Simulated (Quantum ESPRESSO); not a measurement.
**The valence band of TlClO3 as photoemission sees it**

Wanted: projected DOS of TlClO3, weighted into photoemission and X-ray emission spectra, at several levels of theory.

Calculated with Quantum ESPRESSO 7.5; DFT, PBEsol, plane waves, ultrasoft GBRV pseudopotentials, scalar-relativistic, in the first sound run; inputs show where later runs differ.

## Step 1: Starting point

It takes space group R3m (No. 160, trigonal). The conventional cell has a = 6.116 Å, b = 6.116 Å, c = 8.726 Å, α = 90.00°, β = 90.00°, γ = 120.00°. Nearest to Tl lie 3 O at 3.01 Å. Cl has 3 O at 1.51 Å nearest. Nearest to O lie 1 Cl at 1.51 Å. Farther neighbours and most contacts between anions are not listed.

## Step 2: The base run: self-consistent run

First the self-consistent run; potential, DOS and bands follow from it in later steps.

The input, scf.in:

```
&control
  calculation = 'scf'
  prefix = 'pes'
  outdir = './tmp'
  pseudo_dir = './pp'
  tprnfor = .true.
  tstress = .true.
/
&system
  ibrav = 0
  nat = 5
  ntyp = 3
  ecutwfc = 40.0
  ecutrho = 200.0
  occupations = 'smearing'
  nbnd = 33
  smearing = 'fd'
  degauss = 0.00147
/
&electrons
  conv_thr = 3e-08
  mixing_beta = 0.5
  electron_maxstep = 120
/
ATOMIC_SPECIES
Tl 204.3800 tl_pbesol_v1.2.uspp.F.UPF
Cl 35.4500 cl_pbesol_v1.4.uspp.F.UPF
O 15.9990 o_pbesol_v1.2.uspp.F.UPF
CELL_PARAMETERS angstrom
 3.058187764 1.765645529 2.908599315
 -3.058187764 1.765645529 2.908599315
 0.000000000 -3.531291058 2.908599315
ATOMIC_POSITIONS crystal
Tl 0.999344000 0.999344000 0.999344000
Cl 0.511158000 0.511158000 0.511158000
O 0.444228000 0.841042000 0.444228000
O 0.444228000 0.444228000 0.841042000
O 0.841042000 0.444228000 0.444228000
K_POINTS automatic
6 6 6 0 0 0
```

On the command line:

```bash
$ OMP_NUM_THREADS=1 mpirun -n 4 pw.x -nk 4 -in scf.in > scf.out
```

The log of the run:

```text
Program PWSCF v.7.5 starts

     This program is part of the open-source Quantum ESPRESSO suite
     for quantum simulation of materials; please cite
         "P. Giannozzi et al., J. Phys.:Condens. Matter 21 395502 (2009);
         "P. Giannozzi et al., J. Phys.:Condens. Matter 29 465901 (2017);
         "P. Giannozzi et al., J. Chem. Phys. 152 154105 (2020);
          URL
     in publications or presentations arising from this work. More details at

     Parallel version (MPI & OpenMP), running on       4 processor cores
     Number of MPI processes:                 4
     Threads/MPI process:                     1

     MPI processes distributed on     1 nodes
     220460 MiB available memory on the printing compute node when the environment starts

     Current dimensions of program PWSCF are:
     Max number of different atomic species (ntypx) = 10
     Max number of k-points (npk) =  40000
     Max angular momentum in pseudopotentials (lmaxx) =  4
     Message from routine setup:
     using ibrav=0 with symmetry is DISCOURAGED, use correct ibrav instead

     K-points division:     npool     =       4
     Subspace diagonalization in iterative solution of the eigenvalue problem:
     a serial algorithm will be used

     G-vector sticks info
     --------------------
     sticks:   dense  smooth     PW     G-vecs:    dense   smooth      PW
     Sum        1187     951    283                30403    21761    3511

     Using Slab Decomposition

     bravais-lattice index     =            0
     lattice parameter (alat)  =       8.6454  a.u.
     unit-cell volume          =     635.9155 (a.u.)^3
     number of atoms/cell      =            5
     number of atomic types    =            3
     number of electrons       =        38.00
     number of Kohn-Sham states=           33
     kinetic-energy cutoff     =      40.0000  Ry
     charge density cutoff     =     200.0000  Ry
     scf convergence threshold =      3.0E-08
     mixing beta               =       0.5000
     number of iterations used =            8  plain     mixing
     Exchange-correlation= SLA  PW   PSX  PSC
                           (   1   4  10   8   0   0   0)

     celldm(1)=   8.645361  celldm(2)=   0.000000  celldm(3)=   0.000000
     celldm(4)=   0.000000  celldm(5)=   0.000000  celldm(6)=   0.000000

     crystal axes: (cart. coord. in units of alat)
               a(1) = (   0.668467   0.385940   0.635769 )
               a(2) = (  -0.668467   0.385940   0.635769 )
               a(3) = (   0.000000  -0.771879   0.635769 )

     reciprocal axes: (cart. coord. in units 2 pi/alat)
               b(1) = (  0.747980  0.431847  0.524299 )
               b(2) = ( -0.747980  0.431847  0.524299 )
               b(3) = (  0.000000 -0.863693  0.524299 )

     PseudoPot. # 1 for Tl read from file:
     ./pp/tl_pbesol_v1.2.uspp.F.UPF
     Pseudo is Ultrasoft + core correction, Zval = 13.0
     Generated by new atomic code, or converted to UPF format
     Using radial grid of  899 points,  6 beta functions with:
                l(1) =   0
                l(2) =   0
                l(3) =   1
                l(4) =   1
                l(5) =   2
                l(6) =   2
     Q(r) pseudized with  6 coefficients,  rinner =    1.100   1.100   1.100
                                                       1.100   1.100

     PseudoPot. # 2 for Cl read from file:
     ./pp/cl_pbesol_v1.4.uspp.F.UPF
     Pseudo is Ultrasoft + core correction, Zval =  7.0
     Generated by new atomic code, or converted to UPF format
     Using radial grid of  909 points,  6 beta functions with:
                l(1) =   0
                l(2) =   0
                l(3) =   1
                l(4) =   1
                l(5) =   2
                l(6) =   2
     Q(r) pseudized with  8 coefficients,  rinner =    1.300   1.300   1.300
                                                       1.300   1.300

     PseudoPot. # 3 for O  read from file:
     ./pp/o_pbesol_v1.2.uspp.F.UPF
     Pseudo is Ultrasoft + core correction, Zval =  6.0
     Generated by new atomic code, or converted to UPF format
     Using radial grid of  737 points,  5 beta functions with:
                l(1) =   0
                l(2) =   0
                l(3) =   1
                l(4) =   1
                l(5) =   2
     Q(r) pseudized with  8 coefficients,  rinner =    0.900   0.900   0.900
                                                       0.900   0.900

     atomic species   valence    mass     pseudopotential
     Tl               13.00   204.38000     Tl( 1.00)
     Cl                7.00    35.45000     Cl( 1.00)
     O                 6.00    15.99900     O ( 1.00)

      6 Sym. Ops. (no inversion) found

   Cartesian axes

     site n.     atom                  positions (alat units)
         1        Tl     tau(   1) = (   0.0000000  -0.0000000   1.9060570  )
         2        Cl     tau(   2) = (   0.0000000   0.0000000   0.9749359  )
         3        O      tau(   3) = (  -0.2652570   0.1531462   1.0995619  )
         4        O      tau(   4) = (   0.0000000  -0.3062924   1.0995619  )
         5        O      tau(   5) = (   0.2652570   0.1531462   1.0995619  )

     number of k points=    32  Fermi-Dirac smearing, width (Ry)=  0.0015
                       cart. coord. in units 2pi/alat
        k(    1) = (   0.0000000   0.0000000   0.0000000), wk =   0.0092593
        k(    2) = (   0.0000000  -0.1439489   0.0873832), wk =   0.0555556
        k(    3) = (   0.0000000  -0.2878977   0.1747664), wk =   0.0555556
        k(    4) = (   0.0000000   0.4318466  -0.2621496), wk =   0.0277778
        k(    5) = (  -0.1246634  -0.0719744   0.1747664), wk =   0.0555556
        k(    6) = (  -0.1246634  -0.2159233   0.2621496), wk =   0.1111111
        k(    7) = (  -0.1246634   0.5038210  -0.1747664), wk =   0.1111111
        k(    8) = (  -0.1246634   0.3598722  -0.0873832), wk =   0.1111111
        k(    9) = (  -0.1246634   0.2159233   0.0000000), wk =   0.0555556
        k(   10) = (  -0.2493267  -0.1439489   0.3495327), wk =   0.0555556
        k(   11) = (  -0.2493267   0.5757955  -0.0873832), wk =   0.1111111
        k(   12) = (  -0.2493267   0.4318466  -0.0000000), wk =   0.0555556
        k(   13) = (   0.3739901   0.2159233  -0.5242991), wk =   0.0277778
        k(   14) = (  -0.0000000  -0.0000000   0.2621496), wk =   0.0185185
        k(   15) = (  -0.0000000  -0.1439489   0.3495327), wk =   0.0555556
        k(   16) = (  -0.0000000   0.5757955  -0.0873832), wk =   0.0555556
[...]
total cpu time spent up to now is        7.0 secs

     total energy              =    -274.27692014 Ry
     estimated scf accuracy    <       0.00002819 Ry

     iteration #  6     ecut=    40.00 Ry     beta= 0.50
     Davidson diagonalization with overlap
     ethr =  7.42E-08,  avg # of iterations =  4.8

     negative rho (up, down):  5.981E-02 0.000E+00

     total cpu time spent up to now is        8.1 secs

     total energy              =    -274.27693583 Ry
     estimated scf accuracy    <       0.00000277 Ry

     iteration #  7     ecut=    40.00 Ry     beta= 0.50
     Davidson diagonalization with overlap
     ethr =  7.29E-09,  avg # of iterations =  2.2

     negative rho (up, down):  5.981E-02 0.000E+00

     total cpu time spent up to now is        9.1 secs

     total energy              =    -274.27693626 Ry
     estimated scf accuracy    <       0.00000006 Ry

     iteration #  8     ecut=    40.00 Ry     beta= 0.50
     Davidson diagonalization with overlap
     ethr =  1.59E-10,  avg # of iterations =  4.0

     negative rho (up, down):  5.980E-02 0.000E+00

     total cpu time spent up to now is       10.4 secs

     End of self-consistent calculation

          k = 0.0000 0.0000 0.0000 (  2741 PWs)   bands (ev):

   -20.8879 -15.7293 -15.7293  -7.5546  -5.9070  -5.9070  -5.8512  -5.8386
    -5.8386  -3.9775  -3.5957  -3.5957   0.2106   0.6103   0.6103   1.4784
     1.4784   2.5385   2.5698   8.6437   9.2859   9.2859  10.3445  10.3445
    11.0688  13.2504  13.2504  13.7711  16.2492  16.2492  16.9134  17.7156
    18.9026

          k = 0.0000-0.1439 0.0874 (  2732 PWs)   bands (ev):

   -20.8818 -15.7457 -15.7286  -7.5706  -5.9035  -5.8920  -5.8545  -5.8401
    -5.8400  -3.9978  -3.5941  -3.4608  -0.2210   0.5512   0.8077   1.5129
     1.7487   2.5597   2.5799   8.4742   9.0848   9.3391   9.9086  10.3412
    10.9571  13.4122  13.6966  14.5666  15.6549  16.2263  16.4431  18.0634
    18.7358

          k = 0.0000-0.2879 0.1748 (  2716 PWs)   bands (ev):

   -20.8695 -15.7784 -15.7274  -7.6005  -5.8958  -5.8741  -5.8589  -5.8435
    -5.8346  -3.9763  -3.5907  -3.2516  -0.6966   0.4428   0.8713   1.5739
     2.2375   2.5379   2.7065   7.6552   9.1301   9.4526   9.5459  10.3212
    10.6808  13.8014  14.1543  15.0074  15.6342  16.0955  16.5462  18.3596
    18.7643

          k = 0.0000 0.4318-0.2621 (  2722 PWs)   bands (ev):

   -20.8633 -15.7948 -15.7267  -7.6147  -5.8912  -5.8773  -5.8548  -5.8461
    -5.8266  -3.9482  -3.5888  -3.1636  -0.8837   0.3923   0.8787   1.6017
     2.4456   2.5263   2.8123   7.2369   8.9233   9.5145   9.8249  10.3031
    10.3817  14.0459  14.3604  14.9902  15.2094  15.9902  17.7117  18.4117
    18.8195

          k =-0.1247-0.0720 0.1748 (  2721 PWs)   bands (ev):

[...]
18.5018

          k =-0.1247-0.2159 0.2621 (  2723 PWs)   bands (ev):

[...]
18.6121

          k =-0.1247 0.5038-0.1748 (  2713 PWs)   bands (ev):

[...]
18.6541

          k =-0.1247 0.3599-0.0874 (  2712 PWs)   bands (ev):

[...]
18.5231

          k =-0.1247 0.2159 0.0000 (  2721 PWs)   bands (ev):

[...]
18.7417

          k =-0.2493-0.1439 0.3495 (  2721 PWs)   bands (ev):

[...]
18.8939

          k =-0.2493 0.5758-0.0874 (  2716 PWs)   bands (ev):

[...]
18.7318

          k =-0.2493 0.4318-0.0000 (  2704 PWs)   bands (ev):

[...]
18.5113

          k = 0.3740 0.2159-0.5243 (  2720 PWs)   bands (ev):

[...]
18.6707

          k =-0.0000-0.0000 0.2621 (  2726 PWs)   bands (ev):

[...]
18.3599

          k =-0.0000-0.1439 0.3495 (  2729 PWs)   bands (ev):

[...]
18.3697

          k =-0.0000 0.5758-0.0874 (  2726 PWs)   bands (ev):

[...]
18.6235

          k =-0.0000 0.4318-0.0000 (  2730 PWs)   bands (ev):

[...]
k =-0.0000 0.2879 0.0874 (  2708 PWs)   bands (ev):

[...]
k =-0.1247-0.0720 0.4369 (  2727 PWs)   bands (ev):

[...]
k =-0.1247 0.6478 0.0000 (  2727 PWs)   bands (ev):

[...]
k =-0.1247 0.5038 0.0874 (  2708 PWs)   bands (ev):

[...]
k =-0.1247 0.3599 0.1748 (  2711 PWs)   bands (ev):

[...]
k = 0.4987 0.2879-0.4369 (  2727 PWs)   bands (ev):

[...]
k = 0.4987 0.1439-0.3495 (  2712 PWs)   bands (ev):

[...]
k = 0.4987-0.0000-0.2621 (  2712 PWs)   bands (ev):

[...]
18.6398

          k = 0.3740 0.2159-0.2621 (  2711 PWs)   bands (ev):

[...]
18.6173

          k =-0.0000-0.0000 0.5243 (  2705 PWs)   bands (ev):

[...]
18.9369

          k =-0.0000 0.7197 0.0874 (  2716 PWs)   bands (ev):

[...]
18.9432

          k =-0.0000 0.5758 0.1748 (  2716 PWs)   bands (ev):

[...]
18.5020

          k = 0.6233 0.3599-0.3495 (  2712 PWs)   bands (ev):

[...]
19.7684

          k = 0.6233 0.2159-0.2621 (  2708 PWs)   bands (ev):

   -20.8319 -15.7965 -15.7870  -7.9039  -5.8845  -5.8585  -5.8364  -5.8318
    -5.8224  -3.6093  -3.2817  -3.2115  -0.6007   0.1198   1.0600   1.7781
     1.9508   2.6573   2.9509   7.8123   8.0315   8.1341   9.3144   9.4273
    10.1306  13.6715  14.7472  15.9275  16.2147  17.8383  17.9769  18.4223
    18.7960

          k = 0.0000 0.0000-0.7864 (  2694 PWs)   bands (ev):

   -20.8221 -15.7998 -15.7998  -8.0179  -5.8542  -5.8542  -5.8290  -5.8178
    -5.8178  -3.5841  -3.2137  -3.2137   0.0441   0.0441   0.5284   1.8908
     1.8908   2.7759   3.0334   7.3395   7.6592   7.6592   9.5619   9.5619
     9.9795  13.8601  15.1934  15.6024  15.6024  18.0177  18.0177  19.0617
    20.3304

     the Fermi energy is     4.9236 ev

!    total energy              =    -274.27693632 Ry
     estimated scf accuracy    <          7.5E-09 Ry
     smearing contrib. (-TS)   =       0.00000000 Ry
     internal energy E=F+TS    =    -274.27693632 Ry

     The total energy is F=E-TS. E is the sum of the following terms:
     one-electron contribution =     -94.02832458 Ry
     hartree contribution      =      68.74808359 Ry
     xc contribution           =     -92.63728129 Ry
     ewald contribution        =    -156.35941404 Ry

     convergence has been achieved in   8 iterations

     negative rho (up, down):  5.980E-02 0.000E+00

     Forces acting on atoms (cartesian axes, Ry/au):

     atom    1 type  1   force =    -0.00000000    0.00000000    0.00233552
     atom    2 type  2   force =    -0.00000000    0.00000000    0.00253523
     atom    3 type  3   force =     0.00350847   -0.00202562   -0.00162359
     atom    4 type  3   force =     0.00000000    0.00405123   -0.00162359
     atom    5 type  3   force =    -0.00350847   -0.00202562   -0.00162359

     Total force =     0.008308     Total SCF correction =     0.000102

     Computing stress (Cartesian axis) and pressure

     negative rho (up, down):  5.980E-02 0.000E+00
          total   stress  (Ry/bohr**3)                   (kbar)     P=      -23.38
  -0.00017880  -0.00000000  -0.00000000          -26.30       -0.00       -0.00
  -0.00000000  -0.00017880   0.00000000           -0.00      -26.30        0.00
  -0.00000000   0.00000000  -0.00011917           -0.00        0.00      -17.53

     XML data file, charge density, pseudopotentials, collected wavefunctions

     Called by init_run:

     Called by electrons:

     Called by c_bands:

     Called by *egterg:

     Called by h_psi:
                                        0.00s GPU  (     376 calls)

     General routines

     Parallel routines

=------------------------------------------------------------------------------=
   JOB DONE.
=------------------------------------------------------------------------------=
```

It took 12 s on 4 MPI ranks of Arm Neoverse V2, shared host.

Numbers from this step:

```
free energy       : -3731.7278 eV
Fermi energy      : 4.924 eV
pressure          : -2.338 GPa
gap on the k-mesh : 4.204 eV
```

At this level the gap is 4.20 eV on the k-mesh of the self-consistent run, which can miss the band edges.

(Continued in part 2 of 19.)

[Logs are printed without paths, hosts, clocks, repeated set-up lines and the standing remarks that a program may print on its own settings, such as how far it seeks lower states.]

[Hosts, paths, dates, database ids (printed as entryN), source tags and the programs' standing remarks are cut or masked in the printed files.]

[Maps of the electrostatic potential energy from the unnamed code leave out the sawtooth potential of an applied field or a dipole correction, so their vacuum need not be flat; work functions include it.]

[Peak lists hold at most the 14 tallest peaks of each spectrum; further lines can be left out.]
